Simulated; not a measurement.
# N_O (−1) in a 72-atom cell of SnO2 (P4_2/mnm), part 2 of 2

How does the lattice of SnO2 (P4_2/mnm) respond to N_O at charge −1, and which states lie at the filling edge? The model is a cell of 72 host atoms with 1 O taken out and 1 N put in.

Plane-wave PAW DFT, r2SCAN; relaxation and single points of a defect supercell at fixed charge in a uniform background.

So far: Starting point; Geometry, r2SCAN.

### 3. Single point on the relaxed structure

Level of this step: plane-wave PAW DFT, r2SCAN; single point of a charged defect supercell on the structure relaxed with r2SCAN; PAW set soft_1.

The relaxed structure is kept and the sampling changed to a 2×2×2 shifted mesh. This run also reports how far each state near the gap is spread.

The sampling is now a 2×2×2 shifted mesh.

qm1.point/input.yaml reads:

```yaml
crystal:
  checkpoint: "../qm1.relax.run"
  host: checkpoint
total_charge: -1
basis:
  ecutwfc: 500
  xc_grid: 2
hamiltonian:
  xc: r2scan
  pseudopotentials: { kind: paw, paw: { folder: soft_1 } }
kpoints:
  mp_grid: { grid: [2, 2, 2], shift: [0.5, 0.5, 0.5] }
scf:
  occupations: { method: fermi_dirac, width: 0.01 }
  max_iter: 100
output:
  forces: true
  eigenvalues: true
  charged_corrections:
    epsilon: [4.6, 4.6, 4.91]
    static_epsilon: [13.48, 13.48, 10.42]
    defect_position: [0.402971, 0.597029, 0.5]
  eigenstates: { localisation: true }
  populations: true
  band_densities: [{ bands: [v1, v1] }, { bands: [c1, c1] }]
  write_density: true
  write_potential: true
  volumetric_format: npy
checkpoint:
  read: "../qm1.relax.run"
  write: "../qm1.point.run"
  compress: false
  write_wavefunctions: false
  write_every: 100000
```

On the command line:

```
dft run input.yaml --threads 4 --pin off --max-ram 15073MiB --backend cpu --events-out ev --progress --plain --runs-dir out
```

Numbers of over 12 decimals in the logs are rounded to 6 here.

Output:

```text
[...]
crystal.checkpoint: the structure is that of <dir>, a `relax` run, at its step 4: its result, under r2scan at a charge of -1 e; 72 atoms read, 0 with a starting moment; crystal.structure_sha256 for this input is
[...]
Crystal: 72 atoms, lattice volume = 869.415 Å³
Basis set: ecut = 500 eV, 22119 PW (Γ), exchange–correlation on 144×144×144 points (8 copies of the dense FFT grid, shifted against one another)
Bands: 384, of which v1, the nominal top of the filled ones, is band 312 counted from 1 (311 counted from 0)
Symmetry: 1 space group operations
[...]
k-points: 4 of 8 (time reversal used)
[...]
Stability of the state it starts from, as read at its close in the unpolarized treatment: not read negative (Ritz values of 1 − χ₀K, real part plus size of imaginary part, from 1.0 to 1.2, by its mixing steps under no symmetry)
[...]
SCF iter   5: F=-172034.637028 eV  HF=-172034.637028 eV  |F-HF|=2.75e-8  |Δ(HF+E_count)|=   9.14e-8  Δρ=3.52e-6  dr2=8.48e-8  dr2_τ=1.01e-8  ethr=1.60e-11  ⟨swp⟩=14.8  Hψ=11122  notcnv=0
SCF 1 converged in 5 iterations: F = -172034.637028 eV  dr2 = 8.48e-8
[...]
SCF converged after 5 iterations
Free energy (F): -172034.637028 eV
[...]
Internal energy: -172034.637028 eV  (E = F + TS)
E sigma→0 (E₀):  -172034.637028 eV
Fermi energy:    11.002203 eV
[...]
--- Forces (eV/Å), atoms counted from 1 ---
  atom   1  Sn     0.00141886     0.00483307     0.00642158
  atom   2  Sn    -0.00230333    -0.00008215    -0.00191992
  [... 9 atoms left out ...]
  atom  12  O     -0.00328834    -0.00824362    -0.00816391
  [... 5 atoms left out ...]
  atom  18  O     -0.00185365    -0.00366109     0.00493932
  [... 6 atoms left out ...]
  atom  25  Sn     0.00870137    -0.01658376     0.00366939
  [... 2 atoms left out ...]
  atom  28  N      0.00163810     0.00228379    -0.00379879
  [... 7 atoms left out ...]
  atom  36  O     -0.00395603     0.00361110     0.00497375
  [... 8 atoms left out ...]
  atom  45  O      0.00221527     0.00052634     0.00434115
  [... 16 atoms left out ...]
  atom  62  Sn    -0.01087153     0.00172267    -0.00433878
  [... 2 atoms left out ...]
  atom  65  O      0.00160327    -0.00068420    -0.00412685
  [... 2 atoms left out ...]
  atom  68  Sn     0.00434259     0.02057467    -0.00286812
  [... 2 atoms left out ...]
  atom  71  O      0.00801967     0.00096012     0.00498563
  [... 1 atom left out ...]
  max |Σ_I F_I| component: 8.22e-4 eV/Å
[...]
F Makov-Payne    = n/a  (the rows are of the electrons' constant alone; dft place-levels tells what screens the charge)
[...]
--- Band table (eV) ---
[...]
[... further k-points left out ...]
--- Löwdin populations: 72 sites ---
  site symbol       q [e]
     0     Sn     12.1517
     1     Sn     12.1521
  [... 9 atoms left out ...]
    11      O      6.8689
  [... 5 atoms left out ...]
    17      O      6.8689
  [... 6 atoms left out ...]
    24     Sn     12.2258
  [... 2 atoms left out ...]
    27      N      6.0954
  [... 7 atoms left out ...]
    35      O      6.8715
  [... 8 atoms left out ...]
    44      O      6.8772
  [... 16 atoms left out ...]
    61     Sn     12.2238
  [... 2 atoms left out ...]
    64      O      6.8689
  [... 2 atoms left out ...]
    67     Sn     12.2237
  [... 2 atoms left out ...]
    70      O      6.8689
  [... 1 atom left out ...]
  spilling = 0.005086 (of n_electrons = 624.000000)
--- Band densities, each state counted as filled ---
  window                                       electrons  max residual (eV)  cut levels
  bands: [v1, v1]                               2.000000             3.3e-9           0
  bands: [c1, c1]                               2.000000             2.7e-4           0
```

Wall time 2.9 min (4 threads of Arm Neoverse V1, shared host); peak memory 7.2 GiB.

Under r2SCAN at a 2×2×2 shifted mesh the largest force component on this structure is 0.02 eV/Å.

From eigenstates.tsv, first k-point; energies on the run's zero. The participation number counts the atoms that a state is spread over, of 72; bands count from 0.

```
spin  band  energy (eV)  occupation  participation  largest share on  share
both   306        8.434        2.00           32.1               O27   0.07
both   307        8.449        2.00           20.0               O45   0.17
both   308        8.699        2.00           39.5               N28   0.08
both   309        8.813        2.00            8.6               N28   0.31
both   310        8.853        2.00            9.9               N28   0.29
both   311       10.136        2.00            1.8               N28   0.74
both   312       11.860        0.00           69.2              Sn37   0.02
both   313       13.369        0.00           46.6              Sn38   0.04
both   314       13.423        0.00           47.7              Sn56   0.04
both   315       13.604        0.00           67.3               Sn2   0.02
both   316       14.093        0.00           61.2              Sn13   0.03
```

Under r2SCAN at the first k-point of a 2×2×2 shifted mesh, the highest filled state is spread over 2 of 72 atoms, and the lowest empty one, 1.72 eV above it, is spread over 69 of 72 atoms.

Valence electrons by atom (Löwdin), nearest atoms first, with the excess over far atoms of the same element, which can also hold differences between inequivalent host sites (the log counts sites from 0):

```
atom  distance from the centre (Å)  electrons  excess
 N28                          0.01      6.095       -
Sn25                          2.01     12.226   0.073
Sn62                          2.01     12.224   0.071
Sn68                          2.01     12.224   0.070
 O45                          2.66      6.877   0.008
 O71                          2.96      6.869   0.000
 O65                          2.96      6.869   0.000
 O12                          2.97      6.869   0.000
```

Smooth density of the highest filled band in the ab plane at fractional z = 0.500, through the centre, with atoms of Sn and O and N within 0.45 Å of it.

Values in units of 1e-1 Å⁻³, 13 rows by 16 columns, each cell a mean:
```
0.0 0.0 0.0 0.0 0.0 0.0 0.0 0.0 0.0 0.0 0.1 0.0 0.0 0.0 0.0 0.0
0.0 0.1 0.0 0.0 0.0 0.0 0.0 0.0 0.0 0.1 0.0 0.0 0.0 0.0 0.0 0.0
0.0 0.0 0.0 0.0 0.1 0.0 0.1 0.1 0.0 0.0 0.0 0.0 0.0 0.0 0.0 0.0
0.0 0.0 0.0 0.1 0.0 0.1 0.9 0.9 0.3 0.0 0.0 0.0 0.0 0.0 0.0 0.0
0.0 0.0 0.0 0.0 0.3 0.9 6.0 7.1 1.1 0.1 0.0 0.0 0.0 0.0 0.0 0.0
0.0 0.0 0.0 0.1 0.7 5.5 9.4 2.4 0.5 0.1 0.0 0.0 0.0 0.0 0.0 0.0
0.0 0.0 0.0 0.0 0.3 1.3 1.7 0.2 0.0 0.0 0.0 0.0 0.0 0.0 0.0 0.0
0.0 0.1 0.1 0.0 0.0 0.1 0.1 0.0 0.0 0.2 0.2 0.0 0.0 0.0 0.0 0.0
0.0 0.0 0.0 0.0 0.0 0.0 0.0 0.0 0.0 0.2 0.0 0.0 0.0 0.0 0.0 0.0
0.0 0.0 0.0 0.0 0.0 0.0 0.0 0.0 0.0 0.0 0.0 0.0 0.0 0.0 0.0 0.0
0.0 0.0 0.0 0.0 0.0 0.0 0.0 0.0 0.0 0.0 0.0 0.0 0.0 0.0 0.0 0.0
0.0 0.0 0.0 0.0 0.0 0.0 0.0 0.0 0.0 0.0 0.0 0.0 0.0 0.0 0.0 0.0
0.0 0.0 0.0 0.0 0.0 0.0 0.0 0.0 0.0 0.0 0.0 0.0 0.0 0.0 0.0 0.0
```
Columns run along a (9.5 Å), rows up along b (9.5 Å). Atoms in or near the plane, at fractional coordinates: Sn at (0.25, 0.25), O at (0.10, 0.40), O at (0.40, 0.10), Sn at (0.25, 0.75), O at (0.10, 0.90), N at (0.40, 0.60), Sn at (0.75, 0.25), O at (0.60, 0.40), O at (0.90, 0.10), Sn at (0.75, 0.75), O at (0.60, 0.90), O at (0.90, 0.60).

Smooth density of the lowest empty band in the ab plane at fractional z = 0.500, through the centre, with atoms of Sn and O and N within 0.45 Å of it.

Values in units of 1e-2 Å⁻³, 13 rows by 16 columns, each cell a mean:
```
 0.2  1.5  0.5  0.0  0.1  0.1  0.1  0.1  0.2  1.6  0.6  0.0  0.1  0.1  0.1  0.1
 0.2  1.9  0.6  0.2  0.4  0.2  0.1  0.1  0.2  1.7  0.6  0.3  0.4  0.3  0.1  0.1
 0.0  0.1  0.3  0.5  0.2  0.4  0.2  0.0  0.0  0.1  0.4  0.4  0.3  0.6  0.2  0.1
 0.0  0.1  0.5  0.2  0.0  0.3  0.2  0.1  0.0  0.1  0.5  0.2  0.0  0.5  0.2  0.0
 0.0  0.1  0.2  0.3  0.3  0.4  1.4  0.9  0.1  0.1  0.3  0.5  0.4  0.3  1.0  0.4
 0.1  0.1  0.1  0.1  0.1  0.7  2.4  1.2  0.1  0.1  0.1  0.1  0.1  0.3  2.2  0.8
 0.1  0.3  0.1  0.0  0.0  0.1  0.2  0.1  0.1  0.1  0.1  0.0  0.0  0.0  0.1  0.1
 0.4  2.7  0.7  0.1  0.2  0.1  0.1  0.1  0.2  1.7  1.0  0.1  0.1  0.1  0.1  0.1
 0.1  0.6  0.3  0.5  0.5  0.5  0.2  0.1  0.0  0.6  0.4  0.3  0.5  0.5  0.2  0.1
 0.0  0.1  0.5  0.2 -0.1  0.6  0.2  0.0  0.0  0.1  0.4  0.1 -0.1  0.6  0.3  0.1
 0.0  0.1  0.4  0.6  0.4  0.4  0.2  0.1  0.0  0.1  0.4  0.5  0.5  0.4  0.2  0.1
 0.0  0.1  0.2  0.3  0.2  0.3  2.3  1.0  0.0  0.1  0.2  0.3  0.2  0.3  2.4  0.9
 0.1  0.1  0.0  0.0  0.0  0.1  0.7  0.3  0.1  0.1  0.0  0.0  0.0  0.1  0.7  0.3
```
Columns run along a (9.5 Å), rows up along b (9.5 Å). Atoms in or near the plane, at fractional coordinates: Sn at (0.25, 0.25), O at (0.10, 0.40), O at (0.40, 0.10), Sn at (0.25, 0.75), O at (0.10, 0.90), N at (0.40, 0.60), Sn at (0.75, 0.25), O at (0.60, 0.40), O at (0.90, 0.10), Sn at (0.75, 0.75), O at (0.60, 0.90), O at (0.90, 0.60).

Electrostatic potential energy in the ab plane at fractional z = 0.500, through the centre, with atoms of Sn and O and N within 0.45 Å of it. With pseudopotentials it is smooth inside the atoms' cores, unlike the true potential.

Ten even steps from '0' (-28 eV) to '9' (16 eV), each cell a mean:
```
875699999999888657999999988
830049999999985001899999999
820038888999995000788889999
973366445789999535643468999
999862342589999987235337899
999833995279999986289826899
999843894379999986269626899
999863222677999997422247789
999987667511499998766672027
999999899300289999988971005
889999999721488999999993127
889999999988888899999999888
875589999999888757999999998
820049999999996101799999999
820038888899996100688889999
974365335789999524643468999
999852452489999987335327899
999734995379999986279825899
999843883379999986269626899
999863223677999997422247789
999987667510499998866672027
999999899300189999988971005
889999999721488999999994127
889999999988888899999999888
```
Columns run along a (9.5 Å; values clipped at the 3rd and 97th percentile), rows up along b (9.5 Å). Atoms in or near the plane, at fractional coordinates: Sn at (0.25, 0.25), O at (0.10, 0.40), O at (0.40, 0.10), Sn at (0.25, 0.75), O at (0.10, 0.90), N at (0.40, 0.60), Sn at (0.75, 0.25), O at (0.60, 0.40), O at (0.90, 0.10), Sn at (0.75, 0.75), O at (0.60, 0.90), O at (0.90, 0.60).

From the caveats of place-levels on the r2SCAN run of this state at a 2×2×2 shifted mesh, each cut to its opening words:

- charge −1: its displacements don't fall off away from the defect: farther atoms stand 0.015 Å off the host's places

### 4. What came out

```
charge                                                                 : −1
total moment                                                           : none, the run has no spin polarisation
energy gained in the first finished relaxation of this state as set up : 2.01 eV, from the randomly displaced start
largest displacement from the ideal sites                              : 0.07 Å
neighbours of N28                                                      : Sn 2.00, Sn 2.02, Sn 2.02, O 2.67, O 2.96, O 2.97, O 2.97, O 2.97, O 2.98, O 2.98, O 2.98, O 2.98 Å
correction by place-levels, image charge and alignment (r2SCAN)        : 0.15 eV
move of N28 off its site                                               : 0.01 Å
highest filled state at the first k-point                              : spread over 2 of 72 atoms
lowest empty state at the first k-point                                : 1.72 eV above it, spread over 69 of 72 atoms
```

In words: At charge −1 the cell relaxes by 2.01 eV from its start (a figure that depends in part on that start) in its first finished relaxation; after the last one (r2SCAN) atoms stand up to 0.07 Å from the ideal sites; at the first k-point the highest filled state is spread over 2 of 72 atoms and the lowest empty one lies 1.72 eV above it. place-levels (r2SCAN) holds charge −1 at 0 μB, and puts (0/−1) at 1.62 eV above the valence top, with a gap of 1.80 eV. The energy fell by 2.009 eV from the randomly displaced start; against the sites as typed, O29 ends farthest off, by 0.07 Å, once the mean shift is taken out. Against a neutral run at the same places, place-levels reads the difference in charge as narrow (0.38 Å where it is widest against the cell, wide from 1.65 Å); the carrier so read can be that of either run. Keep in mind: r2SCAN makes the gap too small and tends to spread out bound carriers; spin–orbit coupling, which can matter with heavy atoms, is left out.

[Logs are printed without paths, hosts, clocks, repeated set-up lines and the standing remarks that a program may print on its own settings, such as how far it seeks lower states.]

[Hosts, paths, dates, database ids (printed as entryN), source tags and the programs' standing remarks are cut or masked in the printed files.]

[A defect's name tells the site on which it was built; relaxed atoms can leave that site.]

[For some hosts the program warned that the k-mesh of the response run may be too coarse for force constants and the static dielectric constant; such warnings are not shown here.]
